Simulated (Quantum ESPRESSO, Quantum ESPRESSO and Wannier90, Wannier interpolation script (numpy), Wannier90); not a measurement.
## Strain and the Hall conductivities of NbN

Aim: follow the Hall conductivities of NbN as the cell is strained.

Main program and level: Quantum ESPRESSO and Wannier90; PBE, plane waves, spinors with spin–orbit coupling; Wannier interpolation.

### 1. The starting structure

Symmetry: Fm-3m, No. 225, cubic system. Conventional cell: a = 4.389 Å, b = 4.389 Å, c = 4.389 Å, α = 90.00°, β = 90.00°, γ = 90.00°. Nb has 6 N at 2.19 Å nearest. N has 6 Nb at 2.19 Å nearest. Farther neighbours and most contacts between anions are not listed.

The cell is taken from the Crystallography Open Database. 

### 2. SCF on spinors, Quantum ESPRESSO

Without spin–orbit coupling the spin Hall conductivity of a non-magnetic crystal vanishes, so the run uses two-component states. It also sets the energy scale for the windows of the Wannier step.

The input, scf.in:

```
&control
  calculation = 'scf', prefix = 'w', outdir = './tmp', pseudo_dir = './pseudo'
/
&system
  ibrav = 0, nat = 2, ntyp = 2
  ecutwfc = 71
  occupations = 'smearing', smearing = 'fd', degauss = 0.003675
  nbnd = 31
  noncolin = .true., lspinorb = .true.
/
&electrons
  conv_thr = 1e-09, mixing_beta = 0.4, mixing_mode = 'plain', electron_maxstep = 100
/
CELL_PARAMETERS angstrom
 0.00000000 2.19450000 2.19450000
 2.19450000 0.00000000 2.19450000
 2.19450000 2.19450000 0.00000000
ATOMIC_SPECIES
 Nb 1.0 Nb.upf
 N 1.0 N.upf
ATOMIC_POSITIONS crystal
 Nb 0.50000000 0.50000000 0.50000000
 N 0.00000000 0.00000000 0.00000000
K_POINTS automatic
 8 8 8 0 0 0
```

Started as:

```console
> OMP_NUM_THREADS=1 mpirun -n 4 pw.x -nk 4 -in scf.in > scf.out
```

What it wrote:

```text
[excerpt: banner, timings and solver notes left out]
Program PWSCF v.7.5 starts
     bravais-lattice index     =            0
     lattice parameter (alat)  =       5.8647  a.u.
     unit-cell volume          =     142.6374 (a.u.)^3
     number of atoms/cell      =            2
     number of atomic types    =            2
     number of electrons       =        18.00
     number of Kohn-Sham states=           31
[...]
Called by electrons:
     Called by c_bands:
     Called by *egterg:
     Called by h_psi:
                                        0.00s GPU  (     285 calls)
     General routines
     Parallel routines
=------------------------------------------------------------------------------=
   JOB DONE.
=------------------------------------------------------------------------------=
=------------------------------------------------------------------------------=
   JOB DONE.
=------------------------------------------------------------------------------=
[key lines of the parts left out:]
!    total energy              =    -145.45901195 Ry
the Fermi energy is    20.9027 ev
convergence has been achieved in  10 iterations
```

Elapsed: 7.6 s, on 4 MPI ranks of Arm Neoverse V2, shared host; 30 s of CPU time.

Numbers from this step:

- Fermi energy: 20.90 eV

The run, held to time reversal, converged; its Fermi energy lies at 20.90 eV on this program's zero.

### 3. States on the Wannier mesh

This interface needs every point of a uniform mesh, without symmetry, and many empty states for the outer window.

The input, nscf.in:

```
&control
  calculation = 'nscf', prefix = 'w', outdir = './tmp', pseudo_dir = './pseudo', verbosity = 'low'
/
&system
  ibrav = 0, nat = 2, ntyp = 2
  ecutwfc = 71
  occupations = 'smearing', smearing = 'fd', degauss = 0.003675
  nbnd = 40
  noncolin = .true., lspinorb = .true.
  nosym = .true., noinv = .true.
/
&electrons
  conv_thr = 1e-09, mixing_beta = 0.4, mixing_mode = 'plain', electron_maxstep = 100, diago_full_acc = .true.
/
CELL_PARAMETERS angstrom
 0.00000000 2.19450000 2.19450000
 2.19450000 0.00000000 2.19450000
 2.19450000 2.19450000 0.00000000
ATOMIC_SPECIES
 Nb 1.0 Nb.upf
 N 1.0 N.upf
ATOMIC_POSITIONS crystal
 Nb 0.50000000 0.50000000 0.50000000
 N 0.00000000 0.00000000 0.00000000
K_POINTS crystal
125
 0.0000000000 0.0000000000 0.0000000000 0.00800000
 0.0000000000 0.0000000000 0.2000000000 0.00800000
 0.0000000000 0.0000000000 0.4000000000 0.00800000
 ... (the rest of the uniform mesh)
```

Started as:

```console
> OMP_NUM_THREADS=1 mpirun -n 4 pw.x -nk 4 -in nscf.in > nscf.out
```

What it wrote:

```text
[excerpt: banner, timings and solver notes left out]
[banner, memory and clock lines left out]
     bravais-lattice index     =            0
     lattice parameter (alat)  =       5.8647  a.u.
     unit-cell volume          =     142.6374 (a.u.)^3
     number of atoms/cell      =            2
     number of atomic types    =            2
     number of electrons       =        18.00
     number of Kohn-Sham states=           40
     kinetic-energy cutoff     =      71.0000  Ry
     charge density cutoff     =     284.0000  Ry
[...]
Dense  grid:    11575 G-vectors     FFT dimensions: (  32,  32,  32)
     The potential is recalculated from file :
     ./tmp/w.save/charge-density
     Starting wfcs are   28 randomized atomic wfcs +   12 random wfcs
     Band Structure Calculation
     End of band structure calculation
     Number of k-points >= 100: set verbosity='high' to print the bands.
     the Fermi energy is    21.0426 ev
     (compare with:    20.9027 eV, computed in scf)
     XML data file, pseudopotentials, collected wavefunctions
                                        0.00s GPU  (    1382 calls)
                                        0.00s GPU  (    1382 calls)
```

Wall time 29 s (4 MPI ranks).

### 4. The interface to Wannier90

Overlaps between neighbouring points give spreads and the position operator; the spin matrices serve the spin current.

The input, pw2wan.in:

```
&inputpp
  outdir = './tmp', prefix = 'w', seedname = 'w'
  write_mmn = .true., write_amn = .true., write_spn = .true., spn_formatted = .true.
/
```

Started as:

```console
> OMP_NUM_THREADS=1 mpirun -n 4 pw2wannier90.x -in pw2wan.in > pw2wannier90.out
```

What it wrote:

```text
[excerpt: banner, timings and solver notes left out]
[banner, memory and clock lines left out]
     Reading nscf_save data
     ./tmp/w.save/
     IMPORTANT: XC functional enforced from input :
     Exchange-correlation= PBE
                           (   1   4   3   4   0   0   0)
     Any further DFT definition will be discarded
     Please, verify this is what you really want
     Reading collected, re-writing distributed wavefunctions
      Spin CASE ( non-collinear )
  Wannier mode is: standalone
  -----------------
  *** Reading nnkp
  -----------------
[...]
0.707107    0.707107    0.707107  2  1  1    1.000000
[... cut ...]
  *** Compute  A projections
  Number of local k points =      125
  AMN calculated
  ---------------
  *** Compute  M
  ---------------
  Number of local k points =      125
  MMN calculated
  ------------------
  *** Compute  Spin
  ------------------
  Number of local k points =      125
  SPIN calculated
  *** Orbital terms are not computed
  *** SHC terms are not computed
  ----------------
  *** Write bands
  ----------------
  *** Plot info is not printed
  *** Parity info is not printed
  ------------
  *** Stop pp
  ------------
     Internal routines:
     Internal routines:
```

The job ended after 12 s (4 MPI ranks; 47 s of CPU time).

### 5. Subspace and localisation

Wannier90 first disentangles the subspace, then fixes the gauge.

The input, w.win:

```
num_wann = 20
num_bands = 32
exclude_bands = 1-8
dis_win_max = 44.71
dis_froz_max = 23.9
dis_num_iter = 200
dis_conv_tol = 1e-7
dis_mix_ratio = 0.8
num_iter = 200
conv_tol = 1e-6
conv_window = 4
num_print_cycles = 50
guiding_centres = true
spinors = true
spn_formatted = true
write_u_matrices = true
begin projections
f=0.500000,0.500000,0.500000:s;d
f=0.000000,0.000000,0.000000:s;p
end projections
begin unit_cell_cart
ang
 0.00000000 2.19450000 2.19450000
 2.19450000 0.00000000 2.19450000
 2.19450000 2.19450000 0.00000000
end unit_cell_cart
begin atoms_frac
Nb 0.50000000 0.50000000 0.50000000
N 0.00000000 0.00000000 0.00000000
end atoms_frac
mp_grid = 5 5 5
begin kpoints
 0.0000000000 0.0000000000 0.0000000000
 0.0000000000 0.0000000000 0.2000000000
 0.0000000000 0.0000000000 0.4000000000
 ... (the rest of the uniform mesh)
end kpoints
```

Started as:

```console
> OMP_NUM_THREADS=1 mpirun -n 4 wannier90.x w > wannier90.out
```

What it wrote:

```text
[excerpt: banners, tables of k-points and intermediate centres left out]
                                    SYSTEM
                                    ------
                              Lattice Vectors (Ang)
                    a_1     0.000000   2.194500   2.194500
                    a_2     2.194500   0.000000   2.194500
                    a_3     2.194500   2.194500   0.000000
                   Unit Cell Volume:      21.13668  (Ang^3)
                        Reciprocal-Space Vectors (Ang^-1)
                    b_1    -1.431576   1.431576   1.431576
[...]
 All done: wannier90 exiting
```

Read from the output:

```yaml
gauge_invariant_spread: 19.87 Å²
diagonal_spread: 7.72e-5 Å²
off_diagonal_spread: 3.000 Å²
total_spread: 22.87 Å²
```

Interpolated by postw90 (geninterp) along a path through the zone, the model misses the run's bands near the Fermi energy by 49 meV r.m.s. (142 meV at most).

### 6. Berry-phase sums

Now the model is summed over the zone. Several meshes show the convergence; the finer ones use the symmetry of the state to skip equivalent points.

A script takes Wannier90's subspace and gauge as they are, with no iterations of its own, and reads the exact spin matrices. Pairs of states closer than 0.02 eV are damped in the spin and orbital sums (the key broadening serves the optics alone). Meshes are rounded to multiples of the Wannier mesh, and the results are averaged over the point group, which imposes its zeros and equalities. 

The input, berry.in:

```
seed = w
model = wannier90
reduce_mesh = true
fermi_energy = 20.90272
temperature = 300
threads = 4
electrons = 10
meshes = 40 40 40  85 85 85  125 125 125
outer_window = 3.04 44.71
frozen_window = 3.04 23.9
broadening = 0.05
```

Started as:

```console
> python berry.py berry.in
```

What it wrote:

```text
Wannier interpolation of Berry-phase quantities

 bands 32, functions 20, k-points 125 (5 5 5), neighbours 8
 states in the outer window: 28 to 30; frozen: 14 to 18
 subspace: Omega_I = 19.8739 A^2 [...]; least singular value of the projections 1.81e-01; [...]; share on the trial orbitals 0.9849
 total spread 22.8744 A^2
   n      centre (A)                     spread (A^2)
   1    2.1945    2.1945    2.1945     2.4135
   2    2.1945    2.1945    2.1945     2.4135
   3    2.1945    2.1945    2.1945     0.9225
   4    2.1945    2.1945    2.1945     0.9225
   5    2.1945    2.1945    2.1945     1.3728
   6    2.1945    2.1945    2.1945     1.3728
[...]
sums are averaged over 96 operations of the point group (48 with time reversal)
 Fermi level of the model for 10 electrons at 300 K: 20.8945 eV (-8 meV from the typed one)
 model ready after 3 s

 anomalous Hall conductivity at the Fermi level (S/cm)
   mesh            T = 0: yz          zx          xy    |  T: yz          zx          xy       seconds   points summed
   40   40   40          0.0         0.0         0.0  |         0.0         0.0         0.0      11.5     64000
   85   85   85          0.0         0.0         0.0  |         0.0         0.0         0.0       3.9     20625
  125  125  125          0.0         0.0         0.0  |         0.0         0.0         0.0      10.3     56875
 mesh 40 40 40: spin Hall z:xy x:yz y:zx    -131.5    -131.5    -131.5; orbital     346.4     346.4     346.4; Nernst   0.000   0.000   0.000
 mesh 85 85 85: spin Hall z:xy x:yz y:zx    -156.6    -156.6    -156.6; orbital     365.1     365.1     365.1; Nernst   0.000   0.000   0.000
 mesh 125 125 125: spin Hall z:xy x:yz y:zx    -148.6    -148.6    -148.6; orbital     360.8     360.8     360.8; Nernst   0.000   0.000   0.000
 largest part removed by the averaging on the shifted mesh 40 40 40 (noise of model and mesh): ahc 0, shc 12, ohc 205

 at the Fermi level, T = 300 K: states below 10.000, density of states 0.917 /eV a cell
[...]
plasma energies xx yy zz (eV):    9.887    9.887    9.887
[...]
spin Hall conductivity ((hbar/e) S/cm); rows current, columns field
   x         0.0        0.0        0.0
             0.0        0.0     -148.6
             0.0      148.6        0.0
   y         0.0        0.0      148.6
             0.0        0.0        0.0
          -148.6        0.0        0.0
   z         0.0     -148.6        0.0
           148.6        0.0        0.0
             0.0        0.0        0.0
 orbital (atom-centred) Hall conductivity ((hbar/e) S/cm); rows current, columns field
   x         0.0        0.0        0.0
             0.0        0.0      360.8
             0.0     -360.8        0.0
   y         0.0        0.0     -360.8
             0.0        0.0        0.0
           360.8        0.0        0.0
   z         0.0      360.8        0.0
          -360.8        0.0        0.0
             0.0        0.0        0.0
[...]
done after 28 s
```

The job ended after 29 s (4 threads; peak memory 0.24 GiB; 1.8 min of CPU time).

The model follows the run's bands within 1.5 eV of the Fermi energy to 49 meV r.m.s. and 142 meV at worst, inside the 50 and 400 meV that were set as limits.

On the meshes from coarse to fine the spin Hall component z:xy at 300 K reads -132, -157 and -149 (hbar/e) S/cm. The last step changes it by about 5 %.

T = 300 K, mesh [125, 125, 125]. Table of spin Hall conductivity, z:xy = x:yz = y:zx by shift of the Fermi energy, zero at the neutral filling:

shift of the Fermi energy (eV), spin Hall conductivity, z:xy = x:yz = y:zx ((hbar/e) S/cm) and a bar from the least value:
```
    -1.50         32 ##############################
    -1.35         14 #############################
    -1.20        -10 ###########################
    -1.05        -38 ##########################
    -0.95        -58 ########################
    -0.80        -86 #######################
    -0.65        -98 ######################
    -0.50        -97 ######################
    -0.35        -93 ######################
    -0.20        -94 ######################
    -0.05       -129 ####################
     0.00       -149 ###################
     0.05       -158 ##################
     0.20       -188 ################
     0.35       -220 ##############
     0.50       -258 ############
     0.65       -389 ###
     0.80       -311 ########
     0.95       -300 #########
     1.05       -389 ###
     1.20       -442 
     1.35       -392 ###
     1.50       -369 #####
```

### 7. Self-consistent run, Quantum ESPRESSO

The cell is changed (volume strain -0.080, counted from the unstrained cell), and the chain is run anew.

The cell differs from the one that the last finished run ended in (a 3.103 → 3.018 Å, b 3.103 → 3.018 Å, c 3.103 → 3.018 Å).

Changes to scf.in since step 2:

```diff
@@ -14,5 +14,5 @@
 CELL_PARAMETERS angstrom
- 0.00000000 2.19450000 2.19450000
- 2.19450000 0.00000000 2.19450000
- 2.19450000 2.19450000 0.00000000
+ 0.00000000 2.13434618 2.13434618
+ 2.13434618 0.00000000 2.13434618
+ 2.13434618 2.13434618 0.00000000
 ATOMIC_SPECIES
```

Started as:

```console
> OMP_NUM_THREADS=1 mpirun -n 4 pw.x -nk 4 -in scf.in > scf.out
```

What it wrote:

```text
[excerpt: banner, timings and solver notes left out]
[banner, memory and clock lines left out]
     bravais-lattice index     =            0
     lattice parameter (alat)  =       5.7040  a.u.
     unit-cell volume          =     131.2264 (a.u.)^3
     number of atoms/cell      =            2
     number of atomic types    =            2
     number of electrons       =        18.00
     number of Kohn-Sham states=           31
[...]
The total energy is F=E-TS. E is the sum of the following terms:
     one-electron contribution =       0.97001117 Ry
     hartree contribution      =      13.99332743 Ry
     xc contribution           =     -32.57721268 Ry
     ewald contribution        =    -127.82596329 Ry
     convergence has been achieved in  10 iterations
     XML data file, charge density, pseudopotentials, collected wavefunctions
                                        0.00s GPU  (     306 calls)
                                        0.00s GPU  (     306 calls)
[key lines of the parts left out:]
!    total energy              =    -145.44055947 Ry
the Fermi energy is    22.8965 ev
```

Run time: 7.5 s. Hardware: 4 MPI ranks; 30 s of CPU time.

This step gave:

```
Fermi energy : 22.90 eV
```

The run, held to time reversal, converged; its Fermi energy lies at 22.90 eV on this program's zero.

### 8. Subspace and localisation

Wannier90 is run for this member, with up to 200 localisation steps.

The input, w.win:

```
num_wann = 20
num_bands = 32
exclude_bands = 1-8
dis_win_max = 47.59
dis_froz_max = 25.9
dis_num_iter = 200
dis_conv_tol = 1e-7
dis_mix_ratio = 0.8
num_iter = 200
conv_tol = 1e-6
conv_window = 4
num_print_cycles = 50
guiding_centres = true
spinors = true
spn_formatted = true
write_u_matrices = true
begin projections
f=0.500000,0.500000,0.500000:s;d
f=0.000000,0.000000,0.000000:s;p
end projections
begin unit_cell_cart
ang
 0.00000000 2.13434618 2.13434618
 2.13434618 0.00000000 2.13434618
 2.13434618 2.13434618 0.00000000
end unit_cell_cart
begin atoms_frac
Nb 0.50000000 0.50000000 0.50000000
N 0.00000000 0.00000000 0.00000000
end atoms_frac
mp_grid = 6 6 6
begin kpoints
 0.0000000000 0.0000000000 0.0000000000
 0.0000000000 0.0000000000 0.1666666667
 0.0000000000 0.0000000000 0.3333333333
 ... (the rest of the uniform mesh)
end kpoints
```

Started as:

```console
> OMP_NUM_THREADS=1 mpirun -n 4 wannier90.x w > wannier90.out
```

What it wrote:

```text
[excerpt: banners, tables of k-points and intermediate centres left out]
                                    SYSTEM
                                    ------
                              Lattice Vectors (Ang)
                    a_1     0.000000   2.134346   2.134346
                    a_2     2.134346   0.000000   2.134346
                    a_3     2.134346   2.134346   0.000000
                   Unit Cell Volume:      19.44574  (Ang^3)
                        Reciprocal-Space Vectors (Ang^-1)
                    b_1    -1.471923   1.471923   1.471923
[...]
 All done: wannier90 exiting
```

This step gave:

```yaml
gauge_invariant_spread: 20.27 Å²
diagonal_spread: 6.75e-5 Å²
off_diagonal_spread: 2.781 Å²
total_spread: 23.05 Å²
```

Interpolated by postw90 (geninterp) along a path through the zone, the model misses the run's bands near the Fermi energy by 32 meV r.m.s. (212 meV at most).

(Continued in part 2 of 2.)

[Logs and program files are shortened in this print: banners, set-up blocks, solver, clock and traceback lines can be left out without a mark of their own.]

[Logs are printed without paths, hosts, clocks, repeated set-up lines and the standing remarks that a program may print on its own settings, such as how far it seeks lower states.]

[Hosts, paths, dates, database ids (printed as entryN), source tags and the programs' standing remarks are cut or masked in the printed files.]

[Where a cell is said to come from a database of computed structures, the database is the Materials Project.]

[Lattice constants of own cells that a recipe calls measured were typed without a cited source.]
